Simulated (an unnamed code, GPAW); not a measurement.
# Optical response of a layer of MoS2 (model structure), part 2 of 2

Aim: how much light one layer of MoS2 (model structure) absorbs, and at which energies. The cell was made here by substitution or stacking, whether or not such a phase is known. The cell is first relaxed with the unnamed code.

GPAW 26.7.0; DFT, LDA, plane-wave PAW (GPAW data sets), scalar-relativistic, RPA, optical limit.

So far: Starting point; Relaxation.

## Step 3: Ground state

The self-consistent density comes first; it also tells whether there is a gap, which decides the occupations and the need for a Drude term.

This step: DFT, LDA, plane-wave PAW (GPAW data sets), scalar-relativistic, ground state (GPAW 26.7.0).

The cell differs from the one that the last finished run ended in (c 29.929 → 19.125 Å).

File gs.py:

```python
from ase import Atoms
from ase.dft.bandgap import bandgap
from gpaw import GPAW, PW, FermiDirac

atoms = Atoms(['Mo', 'S', 'S'],
              cell=[[3.119580698446, 0.000000002893, 0.000000000000],
                    [-1.559790351729, 2.701636132563, 0.000000000000],
                    [0.000000000000, 0.000000000000, 19.125000000000]],
              scaled_positions=[[1.000000000000, 0.000000000000, 0.500000000000],
                                [0.333333333333, 0.666666666667, 0.418790318500],
                                [0.333333333333, 0.666666666667, 0.581209681500]],
              pbc=[True, True, False])
atoms.calc = GPAW(mode=PW(400), xc='LDA', kpts={'size': (8, 8, 1), 'gamma': True},
                  occupations=FermiDirac(0.05), maxiter=150, txt='gs.txt')
print('energy (eV)', atoms.get_potential_energy())
print('Fermi level (eV)', atoms.calc.get_fermi_level())
print('valence electrons', atoms.calc.get_number_of_electrons())
print('gap (eV)', bandgap(atoms.calc, output=None)[0])
print('direct gap (eV)', bandgap(atoms.calc, direct=True, output=None)[0])
atoms.calc.write('gs.gpw')
```

Run with:

```sh
$ OMP_NUM_THREADS=1 python gs.py
```

Numbers of over 12 decimals in the logs are rounded to 6 here.

The log of the run:

```text
__  _  _
 | _ |_)|_||  |
 |__||  | ||/\| - 26.7.0

Versions:
  Python: 3.12.14
  ASE:    3.29.0
  Numpy:  2.5.5
  Scipy:  1.18.1
  Libxc:  7.0.0

Input parameters:
  mode=PW(ecut=400.0),
  kpts=MonkhorstPack(size=(8, 8, 1), gamma=True),
  maxiter=150,
  occupations=Occupations(name='fermi-dirac', width=0.05, fixmagmom=False),
  xc=XC(name='LDA')

Diagonalizing LCAO Hamiltonian
Converting LCAO to pw mode

        S

               Mo
        S

Atoms  # Å, Bohr magnetons
|   | symbol |         x |        y |         z |    initial magnetic moments |
| 0 |     Mo |  3.119581 | 0.000000 |  9.562500 | ( 0.0000,  0.0000,  0.0000) |
| 1 |      S | -0.000000 | 1.801091 |  8.009365 | ( 0.0000,  0.0000,  0.0000) |
| 2 |      S | -0.000000 | 1.801091 | 11.115635 | ( 0.0000,  0.0000,  0.0000) |

Unit cell  # Å
| periodic |         x |        y |         z |   lengths |     angles |
|      yes |  3.119581 | 0.000000 |  0.000000 |  3.119581 |  90.000000 |
|      yes | -1.559790 | 2.701636 |  0.000000 |  3.119581 |  90.000000 |
|       no |  0.000000 | 0.000000 | 19.125000 | 19.125000 | 120.000000 |

Number of symmetries: 12
Symmetry operations  # r_c * U_cc + t_c -> r_c
|    | kind |            matrix            |
|  0 |  σ   |  1, 1, 0,  0,-1, 0,  0, 0, 1 |
|  1 |  C2  |  1, 1, 0,  0,-1, 0,  0, 0,-1 |
|  2 |  E   |  1, 0, 0,  0, 1, 0,  0, 0, 1 |
|  3 |  σ   |  1, 0, 0,  0, 1, 0,  0, 0,-1 |
|  4 |  C3  |  0, 1, 0, -1,-1, 0,  0, 0, 1 |
|  5 |  S3  |  0, 1, 0, -1,-1, 0,  0, 0,-1 |
|  6 |  σ   |  0,-1, 0, -1, 0, 0,  0, 0, 1 |
|  7 |  C2  |  0,-1, 0, -1, 0, 0,  0, 0,-1 |
|  8 |  σ   | -1, 0, 0,  1, 1, 0,  0, 0, 1 |
|  9 |  C2  | -1, 0, 0,  1, 1, 0,  0, 0,-1 |
| 10 |  C3  | -1,-1, 0,  1, 0, 0,  0, 0, 1 |
| 11 |  S3  | -1,-1, 0,  1, 0, 0,  0, 0,-1 |

BZ-sampling:
  Number of BZ points: 64
  Number of IBZ points: 10

  Monkhorst-Pack size: [8, 8, 1]
  Monkhorst-Pack shift: [0.0625, 0.0625, 0.0]

K-points  # in reciprocal-cell coordinates
|   |                                coordinates |     weight |
| 0 | (  0.00000000,   0.00000000,   0.00000000) | 0.01562500 |
| 1 | (  0.12500000,   0.00000000,   0.00000000) | 0.09375000 |
| 2 | (  0.25000000,  -0.12500000,   0.00000000) | 0.09375000 |
| 3 | (  0.25000000,   0.00000000,   0.00000000) | 0.09375000 |
| 4 | (  0.37500000,  -0.12500000,   0.00000000) | 0.18750000 |
| 5 | (  0.37500000,   0.00000000,   0.00000000) | 0.09375000 |
| 6 | (  0.37500000,   0.37500000,   0.00000000) | 0.09375000 |
| 7 | (  0.50000000,   0.25000000,   0.00000000) | 0.09375000 |
| 8 | (  0.50000000,   0.37500000,   0.00000000) | 0.18750000 |
| 9 | (  0.50000000,   0.50000000,   0.00000000) | 0.04687500 |

Plane wave coefficients: 2941
Cutoff: 400.0 eV

Spin-components: 1 (collinear spins)
Bands:           20
Projectors:      16
Spin-degeneracy: 2
Datatype:        complex128

Parallelization:
  kpt:    1
  domain: 1
  band:   1

Density:
  Valence electrons: 26.0
  Components: 1
  Grid points: [15 15 90]
  Charge: 0.0  # |e|

Potential:
  Grid points: [15 15 90]

species:
  Mo:
    name:    Molybdenum
    id:
    Z:       42.0
    valence: 14
    core:    28
    charge:  0.0  # [|e|]
    compensation charges:
      type: gauss
      rc: 0.38  # [Å]
      lmax: 2
    cutoffs:
      filter: 2.16  # [Å]
      core: 1.42  # [Å]
    projectors
    | kind |    occ | energy [eV] | rcut [Å] |
    |   4s |  2.000 |     -64.384 |    1.238 |
    |   5s |  1.000 |      -4.319 |    1.238 |
    |   4p |  6.000 |     -38.595 |    1.296 |
    |   5p |  0.000 |      -1.161 |    1.296 |
    |   4d |  5.000 |      -3.933 |    1.296 |
    |    d |        |      23.278 |    1.296 |

    Using partial waves for Mo as LCAO basis

  S:
    name:    Sulfur
    id:
    Z:       16.0
    valence: 6
    core:    10
    charge:  0.0  # [|e|]
    compensation charges:
      type: gauss
      rc: 0.24  # [Å]
      lmax: 2
    cutoffs:
      filter: 1.77  # [Å]
      core: 1.66  # [Å]
    projectors
    | kind |    occ | energy [eV] | rcut [Å] |
    |   3s |  2.000 |     -17.278 |    0.974 |
    |   3p |  4.000 |      -7.106 |    0.979 |
    |    s |        |       9.933 |    0.974 |
    |    p |        |      20.105 |    0.979 |
    |    d |        |       0.000 |    0.900 |

    Using partial waves for S as LCAO basis

Reference energy: -131668.980924  # eV

eigensolver:
  PPCG
  Converge bands: occupied
  niter=2

density mixing:
  MSR1-Mixer
  Pratt-step length: 0.05
  Maximum mixing coefficient: 0.75
  Old densities: 10
  SVD Regularization: 0.005
  Good broyden scale: 1.0
  Trust region scale: 1.0
  Backstep threshold: 4.0
  History deletion threshold: 6.0
  Fourier metric: weight=20.0, sigma=0.015

occupation numbers:
  Fermi-Dirac:
    width: 0.0500  # eV

poisson solver:
  ecut: 3200.0  # eV

xc functional:
  name: None

convergence criteria:
- Maximum [total energy] change in last 3 cyles: 0.0005 eV / valence electron
- Maximum integral of absolute [dens]ity change: 0.0001 electrons / valence electron
- Maximum integral of absolute [eigenst]ate change: 4e-08 eV^2 / valence electron
maximum number of iterations: 150

SCF iterations
|iter     |      energy | eigst |  dens |
|iter:   1||  -26.257666 | +0.36 |       |
|iter:   2||  -25.816138 | -1.14 | -1.00 |
|iter:   3||  -24.748285 | -0.96 | -1.06 |
|iter:   4||  -24.712378 | -1.96 | -1.54 |
|iter:   5||  -24.714313 | -2.62 | -1.84 |
|iter:   6||  -24.704257c| -2.98 | -2.04 |
|iter:   7||  -24.704291c| -4.58 | -3.01 |
|iter:   8||  -24.704290c| -5.71 | -3.45 |
|iter:   9||  -24.704290c| -6.83 | -4.33c|
|iter:  10||  -24.704290c| -7.67c| -4.96c|

Converged in 10 steps
Energy contributions relative to reference atoms: (reference = -131668.980924)

Energy contributions:
  Kinetic:           2.838259
  Coulomb:          -7.966072
  Zero:             -0.195422
  External:          0.000000
  Xc:              -19.381055
  Entropy:          -0.000000
  Spinorbit:         0.000000
  ----------------------------
  Free energy:     -24.704290
  Extrapolated:    -24.704290

dipole moment: (13.882135, -8.014854, 0.000006)  # |e|*Ang

Fermi level: -0.773
Eigenvalues  # (at kpt = [0.000, 0.000, 0.000])
| band index |      eig [eV] | occ [0-2] |
|          0 |       -62.376 |     2.000 |
|        ... |               |           |
|          5 |       -14.589 |     2.000 |
|          6 |        -7.513 |     2.000 |
|          7 |        -4.328 |     2.000 |
|          8 |        -4.328 |     2.000 |
|          9 |        -3.602 |     2.000 |
|         10 |        -3.148 |     2.000 |
|         11 |        -3.148 |     2.000 |
|         12 |        -1.818 |     2.000 |
|         13 |         1.245 |     0.000 |
|         14 |         1.245 |     0.000 |
|         15 |         1.532 |     0.000 |
|         16 |         1.532 |     0.000 |
|         17 |         3.890 |     0.000 |
|         18 |         4.110 |     0.000 |
|         19 |         4.705 |     0.000 |

Gap: 2.138 eV
Transition (v -> c):
  (s=0, k=0, n=12, [0.00, 0.00, 0.00]) -> (s=0, k=6, n=13, [0.38, 0.38, 0.00])
Direct/indirect transitions are different
Direct gap: 2.164 eV
Transition at: (s=0, k=6, n=12, [0.38, 0.38, 0.00])
vacuum-level: 4.456  # V

--- standard output ---
energy (eV) -24.704290
Fermi level (eV) -0.773097
valence electrons 26.0
gap (eV) 2.137784
direct gap (eV) 2.164125
```

Read-outs, printed or worked out from the files:

```
energy                 : -24.70 eV
Fermi energy           : -0.7731 eV
gap on the k-mesh      : 2.138 eV
direct gap on the mesh : 2.164 eV
electrons              : 26
```

There is a gap, 2.14 eV on this mesh (points off the mesh can give less), so no carriers' term is needed.

## Step 4: Bands for the response

The response needs many more empty bands than the density does.

This step: DFT, LDA, plane-wave PAW (GPAW data sets), scalar-relativistic, bands at fixed density (GPAW 26.7.0).

File nscf.py:

```python
from ase.dft.bandgap import bandgap
from gpaw import GPAW, FermiDirac

calc = GPAW('gs.gpw').fixed_density(kpts={'size': (24, 24, 1), 'gamma': True}, nbands=51, convergence={'bands': 45},
                                    occupations=FermiDirac(0.001), txt='nscf.txt')
print('gap (eV)', bandgap(calc, output=None)[0])
print('direct gap (eV)', bandgap(calc, direct=True, output=None)[0])
print('top band over the Fermi level (eV)', min(calc.get_eigenvalues(kpt=k)[44] for k in range(len(calc.get_ibz_k_points()))) - calc.get_fermi_level())
calc.write('full.gpw', mode='all')
```

Run with:

```sh
$ OMP_NUM_THREADS=1 python nscf.py
```

The log of the run:

```text
Diagonalizing LCAO Hamiltonian
Converting LCAO to pw mode
convergence criteria:
- Maximum integral of absolute [eigenst]ate change: 4e-08 eV^2 / valence electron
maximum number of iterations: 150

SCF iterations
|iter     |      energy | eigst |  dens |
|iter:   1||             | +3.32 |       |
|iter:   2||             | +2.03 |       |
|iter:   3||             | +1.13 |       |
|iter:   4||             | +0.15 |       |
|iter:   5||             | -0.75 |       |
|iter:   6||             | -1.66 |       |
|iter:   7||             | -2.45 |       |
|iter:   8||             | -3.25 |       |
|iter:   9||             | -3.97 |       |
|iter:  10||             | -4.68 |       |
|iter:  11||             | -5.31 |       |
|iter:  12||             | -5.92 |       |
|iter:  13||             | -6.44 |       |
|iter:  14||             | -6.87 |       |
|iter:  15||             | -7.22 |       |
|iter:  16||             | -7.56c|       |
SCF steps: 16
  __  _  _
 | _ |_)|_||  |
 |__||  | ||/\| - 26.7.0

Versions:
  Python: 3.12.14
  ASE:    3.29.0
  Numpy:  2.5.5
  Scipy:  1.18.1
  Libxc:  7.0.0

Input parameters:
  mode=PW(ecut=400.0),
  convergence={'bands': 45},
  gpts=array([15, 15, 90]),
  kpts=MonkhorstPack(size=(24, 24, 1), gamma=True),
  maxiter=150,
  nbands=51,
  occupations=Occupations(name='fermi-dirac', width=0.001, fixmagmom=False),
  parallel={},
  xc=XC(name='LDA')

--- standard output ---
gap (eV) 1.848285
direct gap (eV) 1.848285
top band over the Fermi level (eV) 17.645767
```

Numbers from this step:

```
gap on the k-mesh      : 1.848 eV
direct gap on the mesh : 1.848 eV
```

## Step 5: Dielectric function, RPA

Local fields let the induced charge screen the field inside the cell, which as a rule lowers ε, most along directions where the density is uneven.

This step: DFT, LDA, plane-wave PAW (GPAW data sets), scalar-relativistic, RPA, optical limit (GPAW 26.7.0).

File df.py:

```python
from gpaw.response.df import DielectricFunction

df = DielectricFunction('full.gpw', frequencies={'type': 'nonlinear', 'domega0': 0.03, 'omega2': 8},
                        ecut=50,
                        eta=0.15,
                        nbands=45,
                        truncation='2D',
                        txt='df.txt')
for direction in ['x', 'z']:
    df.get_polarizability(xc='RPA', direction=direction, filename=f'df_{direction}.csv')
```

Run with:

```sh
$ OMP_NUM_THREADS=1 python df.py
```

The log of the run:

```text
Using integrator: PointIntegrator
NonLinearFrequencyDescriptor(from 0.000 to 86.247 eV, 527 points)
Nonperiodic BCs:  [False False  True]
Using integrator: PointIntegrator
NonLinearFrequencyDescriptor(from 0.000 to 86.247 eV, 527 points)
Nonperiodic BCs:  [False False  True]

Calculating chi0 body with:
    Ground state adapter containing:
    Number of spins: 1
    Number of kpoints: 576
    Number of irreducible kpoints: 61
    Number of completely occupied states: 13
    Number of partially occupied states: 13

    Linear response parametrization:
    q_c: [0.0, 0.0, 0.0]
    Number of frequency points: 527
    Planewave cutoff: 50.0
    Number of bands: 45
    Number of planewaves: 125
    Broadening (eta): 0.15

Integrating chi0 body.

Symmetries of q_c:
    Direct symmetries (Uq -> q): 12
    Indirect symmetries (TUq -> q): 12
In total 24 allowed symmetries.

61 groups of equivalent kpoints. 89.409722% reduction.

Integral kind: spectral function

Calculating chi0 optical extensions with:
    Ground state adapter containing:
    Number of spins: 1
    Number of kpoints: 576
    Number of irreducible kpoints: 61
    Number of completely occupied states: 13
    Number of partially occupied states: 13

    Linear response parametrization:
    Number of frequency points: 527
    Planewave cutoff: 50.0
    Number of bands: 45
    Number of planewaves: 125
    Broadening (eta): 0.15
Integrating chi0 head and wings.

Symmetries of q_c:
    Direct symmetries (Uq -> q): 12
    Indirect symmetries (TUq -> q): 12
In total 24 allowed symmetries.

61 groups of equivalent kpoints. 89.409722% reduction.

Integral kind: spectral function wings
```

This step gave:

| Property | Result |
| --- | --- |
| static polarisability along x | 6.008 Å |
| strongest absorbance peak | 2.992 eV |
| peak absorbance | 17.64 % |

Some rows of df_x.csv (energy; Re and Im without local fields; Re and Im with them):

```text
0.000000, 6.415880, 0.000000, 6.007463, -0.000000
0.460735, 6.530923, 0.077956, 6.110713, 0.069814
0.943989, 6.946054, 0.194605, 6.480845, 0.172359
1.451455, 7.963443, 0.492593, 7.371581, 0.423326
1.984998, 9.439276, 2.739225, 8.725263, 2.243725
2.546682, 11.797171, 6.025086, 10.951990, 4.557432
3.138794, 3.013585, 9.752944, 4.331557, 10.660647
3.763875, 0.971434, 7.838618, 0.522481, 8.016394
4.424758, 0.127439, 7.211045, -0.340190, 7.009763
5.124608, -0.950320, 5.321768, -1.179385, 4.796025
5.866977, -0.970244, 4.250517, -0.838585, 3.712060
6.655862, -1.877819, 3.276207, -1.728104, 3.306098
7.495775, -1.282419, 1.728083, -1.345251, 1.656103
8.391833, -0.841162, 1.256564, -0.985443, 1.262216
9.349861, -0.079858, 1.630115, -0.392101, 1.465593
10.376517, 0.286725, 2.567971, 0.017547, 1.904906
11.479449, -1.427624, 1.977011, -1.181264, 1.734972
12.667487, -1.360276, 1.388611, -1.142061, 1.151244
13.950874, -1.228108, 1.179096, -0.935770, 0.959331
15.341572, -1.179287, 0.840645, -0.889008, 0.700449
16.853625, -1.044905, 0.443232, -0.727072, 0.364324
```

The absorbance of the free sheet, E ∥ x has structure finer than the step of the table below, so its rows give means over 0.5 eV, whole bins alone (the curve runs from 0 to 17.6 eV). Peaks (eV: height): 2.98: 17.6, 4.38: 16.4, 6.49: 13.4, 10.88: 13.8.

Values under the direct gap are tails of Lorentzian lines. Absorbance of the free sheet, E ∥ x against photon energy; means over each step:

photon energy (eV), absorbance of the free sheet, E ∥ x (%) and a bar:
```
      0.5        0.0 
      1.0        0.1 
      1.5        0.5 #
      2.0        2.6 #####
      2.5        7.0 ############
      3.0       16.8 ##############################
      3.5       16.8 ##############################
      4.0       14.9 ###########################
      4.5       15.4 ############################
      5.0       13.8 #########################
      5.5       11.8 #####################
      6.0       12.3 ######################
      6.5       12.7 #######################
      7.0       10.5 ###################
      7.5        7.8 ##############
      8.0        7.5 #############
      8.5        6.3 ###########
      9.0        7.7 ##############
      9.5        8.1 ##############
     10.0        8.8 ################
     10.5       12.0 #####################
     11.0       13.5 ########################
     11.5       11.1 ####################
     12.0        9.7 #################
     12.5        9.2 ################
     13.0        7.8 ##############
     13.5        8.0 ##############
     14.0        7.8 ##############
     14.5        6.8 ############
     15.0        6.3 ###########
     15.5        6.0 ###########
     16.0        5.4 ##########
     16.5        4.7 ########
     17.0        3.9 #######
```

Values under the direct gap are tails of Lorentzian lines. The Im polarisability per area by photon energy; read off at these points:

| photon energy (eV) | E ∥ x (Å) | E ∥ z (Å) |
| --- | --- | --- |
| 0.00 | 0 | 0 |
| 0.50 | 0.0765 | 2.1e-4 |
| 1.00 | 0.189 | 4.4e-4 |
| 1.50 | 0.473 | 7.0e-4 |
| 2.00 | 2.27 | 0.00107 |
| 2.50 | 4.03 | 0.00180 |
| 2.94 | 11.5 | 0.00546 |
| 3.00 | 11.4 | 0.00621 |
| 3.50 | 9.21 | 0.0110 |
| 4.00 | 7.11 | 0.0118 |
| 4.38 | 7.10 | 0.0154 |
| 4.50 | 6.58 | 0.0194 |
| 5.00 | 4.90 | 0.0212 |
| 5.50 | 3.78 | 0.0195 |
| 6.00 | 3.71 | 0.0321 |
| 6.50 | 3.74 | 0.0349 |
| 7.00 | 2.64 | 0.0584 |
| 7.50 | 1.66 | 0.0530 |
| 8.00 | 1.57 | 0.0632 |
| 8.50 | 1.14 | 0.0750 |
| 9.00 | 1.49 | 0.0930 |
| 9.50 | 1.48 | 0.0814 |
| 10.00 | 1.46 | 0.0785 |
| 10.50 | 2.05 | 0.0875 |
| 10.88 | 2.34 | 0.0688 |
| 11.00 | 2.28 | 0.0724 |
| 11.50 | 1.72 | 0.0959 |
| 12.00 | 1.41 | 0.102 |
| 12.50 | 1.28 | 0.108 |
| 13.00 | 1.02 | 0.123 |
| 13.50 | 1.04 | 0.120 |
| 14.00 | 0.958 | 0.123 |
| 14.50 | 0.778 | 0.133 |
| 15.00 | 0.704 | 0.157 |
| 15.50 | 0.647 | 0.172 |
| 16.00 | 0.553 | 0.201 |
| 16.50 | 0.465 | 0.198 |
| 17.00 | 0.375 | 0.228 |
| 17.50 | 0.416 | 0.237 |

The Re polarisability per area by photon energy:

| photon energy (eV) | E ∥ x (Å) | E ∥ z (Å) |
| --- | --- | --- |
| 0.0 | 6.01 | 0.374 |
| 0.5 | 6.13 | 0.374 |
| 1.0 | 6.55 | 0.375 |
| 1.5 | 7.51 | 0.377 |
| 2.0 | 8.71 | 0.380 |
| 2.5 | 10.5 | 0.384 |
| 3.0 | 6.05 | 0.390 |
| 3.5 | 1.85 | 0.392 |
| 4.0 | -0.290 | 0.395 |
| 4.5 | -0.791 | 0.403 |
| 5.0 | -1.27 | 0.401 |
| 5.5 | -1.30 | 0.408 |
| 6.0 | -0.892 | 0.422 |
| 6.5 | -1.41 | 0.421 |
| 7.0 | -1.79 | 0.430 |
| 7.5 | -1.34 | 0.425 |
| 8.0 | -1.09 | 0.435 |
| 8.5 | -0.788 | 0.431 |
| 9.0 | -0.359 | 0.434 |
| 9.5 | -0.364 | 0.416 |
| 10.0 | -0.147 | 0.422 |
| 10.5 | -0.0295 | 0.432 |
| 11.0 | -0.793 | 0.449 |
| 11.5 | -1.19 | 0.469 |
| 12.0 | -0.960 | 0.456 |
| 12.5 | -1.16 | 0.471 |
| 13.0 | -1.02 | 0.475 |
| 13.5 | -0.935 | 0.471 |
| 14.0 | -0.944 | 0.499 |
| 14.5 | -0.975 | 0.515 |
| 15.0 | -0.880 | 0.531 |
| 15.5 | -0.895 | 0.548 |
| 16.0 | -0.830 | 0.538 |
| 16.5 | -0.860 | 0.570 |
| 17.0 | -0.675 | 0.577 |
| 17.5 | -0.596 | 0.590 |

## Step 6: Summary of results

- static polarisability along x: 6.01 Å
- strongest absorbance peak: 2.99 eV
- peak absorbance: 17.6 %

In words: At this level (LDA, RPA) the MoS2 sheet has a static in-plane polarisability of 6.01 Å and absorbs 4.0 % of green light at normal incidence. In the base run the highest peak of the absorbance is 17.6 % of normally incident light, at 2.99 eV (E ∥ x, up to 18 eV). On the mesh the gap is 1.85 eV and the least direct gap 1.85 eV. Excitons and phonon-assisted transitions are missing; LDA gaps are as a rule too small, which pulls the onset down and the polarisability up. The sum runs over mesh points, so small or evenly spaced maxima can still be ripples of the mesh. The curves end at 18 eV, about where the summed bands run out. GPAW gives the polarisability directly, with the Coulomb interaction cut off across the sheet. In this version of GPAW the matrix elements of the optical limit are incomplete, which can lower ε − 1 by up to a tenth where first-row anions or d states rule, and shift it by more in d metals.

[Machine, clock and banner lines and Python warnings are left out of the logs.]

[Logs are printed without paths, hosts, clocks, repeated set-up lines and the standing remarks that a program may print on its own settings, such as how far it seeks lower states.]

[Hosts, paths, dates, database ids (printed as entryN), source tags and the programs' standing remarks are cut or masked in the printed files.]
